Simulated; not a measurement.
## EuGe3Rh: which magnetic order is lowest: cost of one run

PBE with U = 6 eV on Eu f; plane-wave spin-polarised DFT, collinear, PAW, self-consistent single point; PAW set soft_1. The cell holds 5 atoms.

Input file input.yaml:

```yaml
crystal:
  lattice:
    - [-2.20491697, 2.20491697, 5.03500191]
    - [2.20491697, -2.20491697, 5.03500191]
    - [2.20491697, 2.20491697, -5.03500191]
  atoms:
    - { symbol: Eu, position: [0.00195683, 0.00195683, 0.0], spin: 7.0 }
    - { symbol: Ge, position: [0.24426867, 0.74426867, 0.5] }
    - { symbol: Ge, position: [0.74426867, 0.24426867, 0.5] }
    - { symbol: Ge, position: [0.58653914, 0.58653914, 0.0] }
    - { symbol: Rh, position: [0.3487667, 0.3487667, 0.0] }
magnetization:
  spin_polarized: true
kpoints:
  mp_grid: { grid: [10, 10, 10] }
hamiltonian:
  xc: pbe
  hubbard:
    sites: [{ species: Eu, l: f, u_eff: 6.0 }]
    projectors: ortho-atomic
  pseudopotentials: { kind: paw, paw: { folder: soft_1 } }
scf:
  occupations: { method: fermi_dirac, width: 0.05 }
  lower_state_search: "off"
checkpoint:
  write: ground.run
  compress: false
  write_wavefunctions: false
  write_every: 100000
```

On the command line:

```
dft run input.yaml --threads 4 --pin off --max-ram 8192MiB --backend cpu --events-out ev --progress --plain --runs-dir out
```

The cutoff in use is 420 eV. For reference, a run of the same kind (10 atoms, 141 k-points, 100 bands, 3,837 plane waves and two spins; 16 SCF cycles) took 2.1 min and 3.8 GiB on the same hardware.

What time and memory should one allow on 4 threads of Arm Neoverse V2, shared host?

A cutoff of 420 eV is a sphere of radius 10.5 Å⁻¹, so a cell of 98 Å³ holds about V·G³/6π² = 1,914 plane waves. Symmetry cuts the 10×10×10 mesh from 1000 to 102 points. The run has 102 k-points, 50 bands, 1,929 plane waves and two spins. Taking the work of a cycle as k-points × spins × bands × plane waves, that is 0.18 times the reference, or 23 s at the reference's 16 cycles. The run needed 15 SCF cycles, which makes it about 21 s. One copy of the wavefunctions takes 0.29 GiB at 16 bytes a coefficient, against 1.6 GiB in the reference; grids, projectors and work arrays come on top. Measured: about 40 s, with a peak of 1.1 GiB. The run took longer than this simple count says.

[Logs and program files are shortened in this print: banners, set-up blocks, solver, clock and traceback lines can be left out without a mark of their own.]

[Logs are printed without paths, hosts, clocks, repeated set-up lines and the standing remarks that a program may print on its own settings, such as how far it seeks lower states.]

[Hosts, paths, dates, database ids (printed as entryN), source tags and the programs' standing remarks are cut or masked in the printed files.]

[Where a cell is said to come from a database of computed structures, the database is the Materials Project.]
